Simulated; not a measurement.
# InSe (layers cut from the bulk crystal): band gap by G0W0 on PBE

How far does one-shot GW move the PBE gap of InSe (layers cut from the bulk crystal)?

Calculated with an electronic-structure code; PBE, then G0W0 on it, plane waves, PAW.

**1. The structure**

The cell holds 4 atoms: 2 Se and 2 In. Its edges and angles: a = 4.047 Å, b = 4.047 Å, c = 37.800 Å, α = 90.0°, β = 90.0°, γ = 120.0°. It derives from InSe. Vacuum lies along c.

The start is a generated structure, not a measured one. At the settings of the band run the largest force is still 0.07 eV/Å. The default PAW set here is soft_1. Its files were made with PBE. The Coulomb interaction is cut off across the vacuum.

**2. Relaxing the structure**

The structure is relaxed first.

This step: DFT, PBE-D3(BJ), plane waves, PAW.

The input, input.yaml:

```yaml
crystal:
  lattice:
    - [4.0473293151, 0.0, 0.0]
    - [-2.0236646575, 3.5050900044, 0.0]
    - [0.0, 0.0, 37.8]
  atoms:
    - { symbol: Se, position: [0.33333333, 0.66666666, 0.4297975616] }
    - { symbol: In, position: [0.66666667, 0.33333334, 0.46304079] }
    - { symbol: In, position: [0.66666667, 0.33333334, 0.53695921] }
    - { symbol: Se, position: [0.33333333, 0.66666666, 0.5702024384] }
  periodic: [true, true, false]
kpoints:
  mp_grid: { grid: [6, 6, 1] }
hamiltonian:
  xc: pbe
  dispersion: d3bj
  pseudopotentials: { kind: paw, paw: { folder: "./paw" } }
scf:
  occupations: { method: fermi_dirac, width: 0.02 }
relax:
  f_tol: 0.01
  max_steps: 100
  cell: {}
```

On the command line:

```sh
$ dft run input.yaml --threads 3 --pin off --max-ram 92160MiB --backend cuda --events-out ev --progress --plain --runs-dir out --devices 1 --max-vram 13GiB
```

Numbers of over 12 decimals in the logs are rounded to 6 here.

Log:

```text
GPUs: using 1 of 1 available (devices: 1).
Engine: dft, x86_64-unknown-linux-gnu
Pseudopotentials: kind: paw
Pseudopotential: Se, paw, valence charge 16, recommended cutoff 420 eV (normal), <dir>
Pseudopotential: In, paw, valence charge 13, recommended cutoff 420 eV (normal), <dir>
Functional definition: PBE
  parameter kappa = 0.804
  parameter beta = 0.066725
  exchange = pbe_x(kappa = kappa, mu = beta*pi^2/3)
  correlation = pbe_c(beta = beta)
device memory: the entry about to start is reckoned to put 4.5 GiB on a device that reports 73.9 GiB free (of which the cap on the GPU budget leaves the run 13.0 GiB)
GPU FFT provider: cuFFT
GPU libraries: cuBLAS 13.8.2, cuFFT 12.4.0, cuSOLVER 12.3.4
Crystal: 4 atoms, lattice volume = 536.240 Å³
Basis set: ecut = 420 eV, 10519 PW (Γ), exchange–correlation on 60×60×512 points (8 copies of the dense FFT grid, shifted against one another)
Bands: 35, of which v1, the nominal top of the filled ones, is band 29 counted from 1 (28 counted from 0)
Symmetry: 12 space group operations
Space group: P-6m2 (ITA 187), of the structure as read, at distance tolerance 8.1e-5 Å
k-points: 7 of 36 (time reversal used)
Non-local potential: Se, projectors of the file, l = 0: 2, l = 1: 2, l = 2: 3, l = 3: 1
Non-local potential: In, projectors of the file, l = 0: 2, l = 1: 2, l = 2: 2, l = 3: 1
PAW form: soft (Blöchl's): semilocal exchange-correlation on the pseudo side does not see the compensation charge
PAW one-centre angular grid: Se, 590 points (default); XC on 64 Gauss nodes
PAW one-centre angular grid: In, 590 points (default); XC on 64 Gauss nodes
Initial density: superposition of atomic densities (neutral atoms: chi_scale 0, normalization atom)
Initial wavefunctions: pseudopotential atomic-orbital guess
GPU buffer pool allocated for 230400 grid points (all kernels)
GPU transforms: local potential and band sums: pruned to the plane-wave sphere, on 27×27×256
Functional: x = pbe(κ = 0.804, μ = 0.219515), c = pbe(β = 0.066725)
SCF iter   1: F=—  HF=-22137.420321 eV  |F-HF|=—  |Δ(HF+E_count)|=         —  Δρ=1.38e-2  dr2=1.94e0  ethr=3.10e-3  ⟨swp⟩=14.6  Hψ=1480  notcnv=0
preconditioner: auto → Resta (q_TF=auto, 1.883 Å⁻¹)  ε∞=1.5  [insulator: Δε(μ)=1.591 eV  Ē_g=13.583 eV  σ=0.020 eV  W_gap=1.00  n_scr=64 (ndim 8)  ℏωp=9.9 eV  f_vac=0.758  D(μ)=0.00/eV (n_scr^D=0)  ε∞_Penn≈1.5  vacuum switching on, ρ_ref=1.3e-2 e/Å³]
SCF iter   2: F=—  HF=-22137.053117 eV  |F-HF|=—  |Δ(HF+E_count)|=   3.67e-1  Δρ=7.15e-3  dr2=6.90e-1  ethr=3.10e-3  ⟨swp⟩=4.3  Hψ=505  notcnv=0  defer=9
SCF iter   3: F=—  HF=-22136.968505 eV  |F-HF|=—  |Δ(HF+E_count)|=   8.46e-2  Δρ=4.18e-3  dr2=1.50e-1  ethr=1.19e-3  ⟨swp⟩=4.0  Hψ=447  notcnv=0  defer=9
SCF iter   4: F=—  HF=-22136.957721 eV  |F-HF|=—  |Δ(HF+E_count)|=   1.08e-2  Δρ=1.89e-3  dr2=2.49e-2  ethr=2.59e-4  ⟨swp⟩=3.0  Hψ=386  notcnv=0  defer=9
SCF iter   5: F=—  HF=-22136.955952 eV  |F-HF|=—  |Δ(HF+E_count)|=   1.77e-3  Δρ=4.25e-4  dr2=1.03e-3  ethr=4.29e-5  ⟨swp⟩=3.0  Hψ=402  notcnv=0  defer=9
SCF iter   6: F=—  HF=-22136.956185 eV  |F-HF|=—  |Δ(HF+E_count)|=   2.33e-4  Δρ=1.06e-4  dr2=4.90e-5  ethr=1.78e-6  ⟨swp⟩=3.6  Hψ=550  notcnv=0  defer=9
SCF iter   7: F=—  HF=-22136.956365 eV  |F-HF|=—  |Δ(HF+E_count)|=   1.80e-4  Δρ=3.38e-5  dr2=3.87e-6  ethr=8.45e-8  ⟨swp⟩=2.9  Hψ=402  notcnv=0  defer=9
SCF iter   8: F=—  HF=-22136.956371 eV  |F-HF|=—  |Δ(HF+E_count)|=   5.23e-6  Δρ=4.03e-6  dr2=9.19e-8  ethr=1.72e-10  ⟨swp⟩=5.0  Hψ=1468  notcnv=0
SCF iter   9: F=-22136.956371 eV  HF=-22136.956371 eV  |F-HF|=1.75e-9  |Δ(HF+E_count)|=   2.49e-8  Δρ=2.21e-6  dr2=2.37e-8  ethr=1.58e-10  ⟨swp⟩=5.0  Hψ=915  notcnv=0
SCF 1 converged in 9 iterations: F = -22136.956371 eV  dr2 = 2.37e-8
  greatest PAW one-centre occupation: 1.000 electrons in one spin orbital (limit 2), on the Se atom at site 3 (counted from 0), in its partial waves of l = 2
relax step   1: F+E_penalty+E_count = -22136.95637053 eV  Δ(F+E_penalty+E_count) = +0.000e0 eV  max|allowed force component| = 1.750e-1 eV/Å  Δτ_max = 0.0000 Å  P = +0.142 N/m  Ω = 536.240 Å³  fix = [c, alpha, beta]  reactions: c +0.000 N/m  (9 SCF iters, dr2 threshold 1.00e-7 eV, accepted)
[...]
relax step   2: F+E_penalty+E_count = -22136.95086115 eV  Δ(F+E_penalty+E_count) = +5.509e-3 eV  max|allowed force component| = 2.745e-1 eV/Å  Δτ_max = 0.0825 Å  P = -0.671 N/m  Ω = 531.447 Å³  energy of the carried Pulay correction = +1.190e-4 eV  fix = [c, alpha, beta]  (6 SCF iters, dr2 threshold 4.00e-7 eV, rejected (line search))
[...]
relax step   3: F+E_penalty+E_count = -22136.96235903 eV  Δ(F+E_penalty+E_count) = -5.989e-3 eV  max|allowed force component| = 1.267e-2 eV/Å  Δτ_max = 0.0343 Å  P = -0.119 N/m  Ω = 532.951 Å³  energy of the carried Pulay correction = +8.145e-5 eV  fix = [c, alpha, beta]  reactions: c -0.000 N/m  (9 SCF iters, accepted)
[...]
relax step   4: F+E_penalty+E_count = -22136.96248076 eV  Δ(F+E_penalty+E_count) = -1.217e-4 eV  max|allowed force component| = 1.364e-2 eV/Å  Δτ_max = 0.0047 Å  P = -0.056 N/m  Ω = 531.974 Å³  energy of the carried Pulay correction = +1.058e-4 eV  fix = [c, alpha, beta]  reactions: c -0.000 N/m  (6 SCF iters, dr2 threshold 1.50e-8 eV, accepted)
[...]
relax step   5: F+E_penalty+E_count = -22136.96256554 eV  Δ(F+E_penalty+E_count) = -8.478e-5 eV  max|allowed force component| = 1.557e-3 eV/Å  Δτ_max = 0.0020 Å  P = +0.000 N/m  Ω = 531.211 Å³  energy of the carried Pulay correction = +1.249e-4 eV  fix = [c, alpha, beta]  reactions: c +0.000 N/m  (5 SCF iters, dr2 threshold 1.16e-8 eV, accepted)
[...]
relax step   6: F+E_penalty+E_count = -22136.96243370 eV  Δ(F+E_penalty+E_count) = +1.318e-4 eV  max|allowed force component| = 1.505e-3 eV/Å  Δτ_max = 0.0000 Å  P = +0.000 N/m  Ω = 531.211 Å³  fix = [c, alpha, beta]  reactions: c +0.000 N/m  stress off target by 2.21e-4 N/m on what of the cell is left free  SCF on the basis re-selected at this cell (its energy is not comparable with the rows above)  (6 SCF iters)
basis re-selected at this cell: Δ(F+E_penalty+E_count) = +1.318e-4 eV, ΔP = -0.000 N/m vs the last step (what re-selecting the basis moved, of the pressure what is left beyond the Pulay correction that the steps carried, after the strain that the cell walked since its last selection, with what the two solves' SCF thresholds leave and, on support functions, any second-order correction that the steps lacked; it is no measure of the basis error at this ecutwfc). The dense FFT grid was sized anew with the basis: this SCF ran on 27×27×256 points, the steps before it on 30×30×256, so part of this shift can come from that change (see relax.cell in the input reference). [rest of the remark cut]
SCF converged after 6 iterations
Free energy (F): -22136.962434 eV
Harris-Foulkes:  -22136.962434 eV  (|F-HF|=8.37e-11)
Internal energy: -22136.962434 eV  (E = F + TS)
E sigma→0 (E₀):  -22136.962434 eV
Fermi energy:    -5.159832 eV
--- Per-component energies (eV) ---
  E_band       = -1634.480482
  E_kinetic    = 657.162614
  E_local      = -156772.083425  (includes V_loc(G=0)·N_el)
  E_nonlocal   = -54.362856
  E_hartree    = 77912.305038
  E_xc         = -455.128224
  E_vxc        = -358.158351  (∫ρ·V_xc dr)
  E_paw        = -12679.379144  (= ΣΔE_a)
  E_vpaw       = -931.648205  (= ΣTr[D̂ρ^β])
  E_aug_tail   = -0.000448  (compensation charges beyond the density's cutoff)
  E_ewald      = 69255.409248
  E_disp       = -0.885237  (pairwise vdW)
  E_smearing   = -0.000000  (= −TS)
  E_closure    = -0.000000  (closes the sum)
  Σ components = -22136.962434   (vs F -22136.962434, Δ=0.00e0)
--- Forces (eV/Å), atoms counted from 1 ---
  atom   1  Se    -0.00000000    -0.00000000     0.00031382
  atom   2  In    -0.00000000     0.00000000    -0.00150487
  atom   3  In    -0.00000000     0.00000000     0.00150487
  atom   4  Se    -0.00000000    -0.00000000    -0.00031382
  max |Σ_I F_I| component: 3.06e-17 eV/Å
--- 2D stress c σ (N/m, compression-positive) ---
        0.000221       0.000000       0.000000
        0.000000       0.000221       0.000000
        0.000000       0.000000       0.000000
  P = ½ c Tr σ = 0.0002 N/m
--- Band table (eV; the first three rows and the last of 7) ---
  k-point 0: bands = [... 25 lower, -6.4382, -6.3646, -6.3646, -6.0586, -4.3656, -3.1482, -0.9147 (-0.9147°), -0.9147 (-0.9147°), ... 2 higher]
  k-point 1: bands = [... 25 lower, -7.3831, -6.7433, -6.6354, -5.9901, -3.4513, -2.4830, -1.5791 (-1.5791°), -0.7132 (-0.7132°), ... 2 higher]
  k-point 2: bands = [... 25 lower, -7.6801, -7.2546, -7.0966, -6.3294, -3.4732, -3.3497, -1.4473, -1.1609, ... 2 higher]
  k-point 6: bands = [... 25 lower, -8.7165, -7.7047, -7.2468, -7.0581, -3.4145, -2.8806, -1.9436, -0.9341, ... 2 higher]
  ° read free of the cell's end (the report's vacuum.weakly_bound_levels)
--- Relaxed structure (5 steps of the walk, 4 accepted, 1 SCFs on fresh bases) ---
  F+E_penalty+E_count = -22136.96243370 eV   max|allowed force component| = 1.505e-3 eV/Å   (the final SCF, on the basis selected at the relaxed cell)
  cell:  # Å, volume = 531.2108 Å³
    - [4.028304, -2.8731765934830633e-11, 0.0]
    - [-2.014152, 3.488613, 0.0]
    - [0.0, 0.0, 37.8]
  atoms:
    - { symbol: Se, position: [0.333333, 0.666667, 0.428795] }
    - { symbol: In, position: [0.666667, 0.333333, 0.463038] }
    - { symbol: In, position: [0.666667, 0.333333, 0.536962] }
    - { symbol: Se, position: [0.333333, 0.666667, 0.571205] }
```

Elapsed: 17 s, on 1 × NVIDIA H100 80GB HBM3 (shared by 6 runs) with 3 threads of AMD EPYC 7R13 (Zen 3), shared host; peak memory 1.1 GiB.

Relaxation path:

| step | energy less that of the first step (eV) | largest force component (eV/Å) | volume (Å³) |
| --- | --- | --- | --- |
| 1 | 0.0000 | 0.1750 | 536.24 |
| 2 | 0.0055 | 0.2745 | 531.45 |
| 3 | -0.0060 | 0.0127 | 532.95 |
| 4 | -0.0061 | 0.0136 | 531.97 |
| 5 | -0.0062 | 0.0016 | 531.21 |
| 6* | -0.0061 | 0.0015 | 531.21 |

Relaxation steps marked * repeat the geometry before them on a plane-wave basis chosen anew for their cell, so energy and pressure can jump there. Relaxation step 2 was tried and not accepted.

The run keeps the 12 symmetry operations that it works with, so distortions that break them were not tested.

| cell as run | before | after | change |
| --- | --- | --- | --- |
| a (Å) | 4.047 | 4.028 | -0.5 % |
| b (Å) | 4.047 | 4.028 | -0.5 % |

The atoms that moved most (Å, along periodic axes as changes of fractional coordinates times the final cell, across vacuum about the mean position):

| atom | dx | dy | dz | length |
| --- | --- | --- | --- | --- |
| Se1 | 0.000 | 0.000 | -0.038 | 0.038 |
| Se4 | 0.000 | 0.000 | 0.038 | 0.038 |

Final coordinates:

```xyz
4
Lattice="4.0283 0.0000 0.0000 -2.0142 3.4886 0.0000 0.0000 0.0000 37.8000" Properties=species:S:1:pos:R:3
Se    0.0000    2.3257   16.2084
In    2.0142    1.1629   17.5028
In    2.0142    1.1629   20.2972
Se    0.0000    2.3257   21.5916
```

The program's warnings for this run: band table not solved further.

**3. Bands along the symmetry lines**

Levels along a band path and on the mesh show where this functional puts the band edges.

This step: DFT, PBE, plane waves, PAW.

The cell differs from the one that the last finished run ended in (c 37.800 → 34.000 Å).

The input, input.yaml:

```yaml
crystal:
  lattice:
    - [4.0283038166, 0.0, 0.0]
    - [-2.0141519083, 3.4886134394, 0.0]
    - [0.0, 0.0, 34.0]
  atoms:
    - { symbol: Se, position: [0.3333333333, 0.6666666667, 0.4208363843] }
    - { symbol: In, position: [0.6666666667, 0.3333333333, 0.4589065086] }
    - { symbol: In, position: [0.6666666667, 0.3333333333, 0.5410934914] }
    - { symbol: Se, position: [0.3333333333, 0.6666666667, 0.5791636157] }
  periodic: [true, true, false]
kpoints:
  mp_grid: { grid: [6, 6, 1] }
  band_path:
    path:
      - [0, 0, 0]
      - [0.5, 0, 0]
      - [0.3333333333333, 0.3333333333333, 0]
      - [0, 0, 0]
    npoints: 10
hamiltonian:
  xc: pbe
  pseudopotentials: { kind: paw, paw: { folder: "./paw" } }
scf:
  occupations: { method: fermi_dirac, width: 0.02 }
  n_extra_bands: 5
output:
  eigenvalues: true
  forces: true
  stress: true
  write_density: true
  write_potential: true
  elf: true
  volumetric_format: npy
```

Log:

```text
[...]
GPUs: using 1 of 1 available (devices: 1).
[...]
GPU FFT provider: cuFFT
GPU libraries: cuBLAS 13.8.2, cuFFT 12.4.0, cuSOLVER 12.3.4
Crystal: 4 atoms, lattice volume = 477.809 Å³
Basis set: ecut = 420 eV, 9353 PW (Γ), exchange–correlation on 54×54×480 points (8 copies of the dense FFT grid, shifted against one another)
Bands: 34, of which v1, the nominal top of the filled ones, is band 29 counted from 1 (28 counted from 0)
Symmetry: 12 space group operations
[...]
k-points: 7 of 36 (time reversal used)
[...]
GPU buffer pool allocated for 174960 grid points (all kernels)
[...]
SCF iter   1: F=—  HF=-22136.544026 eV  |F-HF|=—  |Δ(HF+E_count)|=         —  Δρ=1.46e-2  dr2=1.98e0  ethr=3.10e-3  ⟨swp⟩=14.0  Hψ=1354  notcnv=0
[...]
SCF iter   9: F=-22136.077201 eV  HF=-22136.077201 eV  |F-HF|=5.05e-8  |Δ(HF+E_count)|=   5.39e-7  Δρ=3.85e-6  dr2=3.89e-8  ethr=1.72e-10  ⟨swp⟩=21.7  Hψ=2831  notcnv=0
SCF 1 converged in 9 iterations: F = -22136.077201 eV  dr2 = 3.89e-8
[...]
NSCF: frozen V_eff on 31 k-points
WARN: The output density's exchange-correlation potential varies sharply where the density is thin. Do not read a vacuum level from v_tot or v_xc, or from such a field of the output density. On a cell that repeats whose density bears no net charge and no dipole along the vacuum's axis use v_es (v_loc + v_h of the components); under efield.dipole_correction with no amplitude use v_es + v_field, which holds any externa [...]
SCF converged after 9 iterations
Free energy (F): -22136.077201 eV
[...]
Internal energy: -22136.077201 eV  (E = F + TS)
E sigma→0 (E₀):  -22136.077201 eV
Fermi energy:    -5.159811 eV
[...]
--- Forces (eV/Å), atoms counted from 1 ---
  atom   1  Se    -0.00000000    -0.00000000    -0.07313143
  atom   2  In     0.00000000     0.00000000    -0.06070126
  atom   3  In     0.00000000     0.00000000     0.06070126
  atom   4  Se    -0.00000000    -0.00000000     0.07313143
  max |Σ_I F_I| component: 3.98e-17 eV/Å
--- 2D stress c σ (N/m, compression-positive) ---
        1.101733      -0.000000       0.000000
       -0.000000       1.101733       0.000000
        0.000000       0.000000       0.000000
  P = ½ c Tr σ = 1.1017 N/m
--- Band table (eV; the first three rows and the last of 7) ---
  k-point 0: bands = [... 25 lower, -6.4382, -6.3646, -6.3646, -6.0586, -4.3656, -3.1482, -0.9146, -0.9146, ... 1 higher]
  k-point 1: bands = [... 25 lower, -7.3831, -6.7433, -6.6354, -5.9900, -3.4513, -2.4829, -1.5791 (-1.5791°), -0.7131, ... 1 higher]
  k-point 2: bands = [... 25 lower, -7.6801, -7.2545, -7.0966, -6.3294, -3.4732, -3.3496, -1.4472, -1.1609, ... 1 higher]
  k-point 6: bands = [... 25 lower, -8.7165, -7.7046, -7.2468, -7.0580, -3.4145, -2.8806, -1.9436, -0.9341, ... 1 higher]
  ° read free of the cell's end (the report's vacuum.weakly_bound_levels)
```

Wall time 25 s (1 × NVIDIA H100 80GB HBM3 (shared by 6 runs) with 3 threads); peak memory 1.1 GiB; 5.5 s of CPU time.

In the SCF lines HF is the Harris–Foulkes energy and dr2 the Hartree energy of the density residual, in eV; the loop may stop once dr2 is under the threshold and the program's other checks hold. Hψ counts applications of the Hamiltonian.

This step gave:

* filled bands: 29
* gap: 1.622 eV
* valence top at: k = (0.100, 0.100, 0.000)
* conduction bottom at: Γ
* least direct gap: 1.693 eV
* cell height: 34 Å
* thickness between outer atoms: 5.383 Å
* ionisation potential (top face): 5.987 eV
* electron affinity (top face): 4.366 eV

Over mesh and path the gap is 1.622 eV, from k = (0.100, 0.100, 0.000) to k = Γ. The least direct gap found is 1.693 eV, at k = Γ. On the 6×6×1 mesh alone the same run gives 1.624 eV, so that mesh misses an edge of PBE: 1.624 − 1.622 = +0.002 eV. The program's warnings for this run: xc potential rough in thin density.

The electronic bands at the labelled points (eV, zero at the top of the highest nominally filled band):

| point | band 26 | band 27 | band 28 | band 29 | band 30 | band 31 | band 32 | band 33 |
| --- | --- | --- | --- | --- | --- | --- | --- | --- |
| Γ | -0.45 | -0.38 | -0.38 | -0.07 | 1.62 | 2.84 | 5.07 | 5.07 |
| halfway | -1.71 | -1.02 | -0.89 | -0.08 | 2.76 | 2.93 | 4.86 | 4.86 |
| M | -1.53 | -1.49 | -1.31 | -0.92 | 2.32 | 2.33 | 4.22 | 4.54 |
| halfway | -2.16 | -1.86 | -1.33 | -0.93 | 2.68 | 2.83 | 4.33 | 4.87 |
| K | -2.73 | -1.72 | -1.26 | -1.07 | 2.57 | 3.11 | 4.04 | 5.05 |
| halfway | -1.65 | -1.56 | -1.34 | -0.13 | 3.05 | 3.34 | 4.37 | 5.24 |
| Γ | -0.45 | -0.38 | -0.38 | -0.07 | 1.62 | 2.84 | 5.07 | 5.07 |

Valence density in the ca plane at fractional y = 0.333, with atoms of In within 0.2 Å of it. It is the smooth field of the valence electrons, not physical close to the nuclei.

Values in units of 1e0 e/Å³, 6 rows by 16 columns, each cell a mean:
```
0.0 0.0 0.0 0.0 0.0 0.0 0.0 0.1 0.8 0.6 0.2 0.9 0.4 0.1 0.0 0.0
0.0 0.0 0.0 0.0 0.0 0.0 0.0 0.1 4.9 3.3 0.5 6.2 1.8 0.0 0.0 0.0
0.0 0.0 0.0 0.0 0.0 0.0 0.0 0.1 3.5 2.4 0.4 4.5 1.3 0.1 0.0 0.0
0.0 0.0 0.0 0.0 0.0 0.0 0.0 0.2 0.4 0.3 0.1 0.4 0.3 0.1 0.0 0.0
0.0 0.0 0.0 0.0 0.0 0.0 0.1 0.3 0.2 0.1 0.0 0.1 0.2 0.2 0.0 0.0
0.0 0.0 0.0 0.0 0.0 0.0 0.1 0.2 0.2 0.1 0.0 0.1 0.2 0.2 0.0 0.0
```
Columns run along c (16.0 Å, from fractional 0.20 to 0.68 of the cell), rows up along a (4.0 Å). Atoms in or near the plane, at fractional coordinates: In at (0.46, 0.67), In at (0.54, 0.67).

Electrostatic potential energy in the ca plane at fractional y = 0.333, with atoms of In within 0.2 Å of it. With pseudopotentials it is smooth inside the atoms' cores, unlike the true potential.

Ten even steps from '0' (-42 eV) to '9' (0 eV), each cell a mean:
```
99999999999999999999988667889876678899999999
99999999999999999999985212588741136899999999
99999999999999999999872000278510004799999999
99999999999999999999861000168500003799999999
99999999999999999999872000278610004899999999
99999999999999999999986323688752247899999999
99999999999999999999988767899887778899999999
99999999999999999999888888999998888889999999
99999999999999999998888999999999998889999999
99999999999999999999888999999999998889999999
99999999999999999999888888999998888899999999
```
Columns run along c (16.0 Å, from fractional 0.20 to 0.68 of the cell; values clipped at the 3rd and 97th percentile), rows up along a (4.0 Å). Atoms in or near the plane, at fractional coordinates: In at (0.46, 0.67), In at (0.54, 0.67).

(Part 1 of 2 ends here.)

[Paths, hosts, dates, memory and timing lines, banners, echoed tables and standing remarks are left out of the program output.]

[Logs are printed without paths, hosts, clocks, repeated set-up lines and the standing remarks that a program may print on its own settings, such as how far it seeks lower states.]

[Runs of the session that timed out or met a known fault of the program may be left out.]

[Cells called generated may have been cut or substituted from an entry of the Crystallography Open Database or the Materials Project.]

[Hosts, paths, dates, database ids (printed as entryN), source tags and the programs' standing remarks are cut or masked in the printed files.]
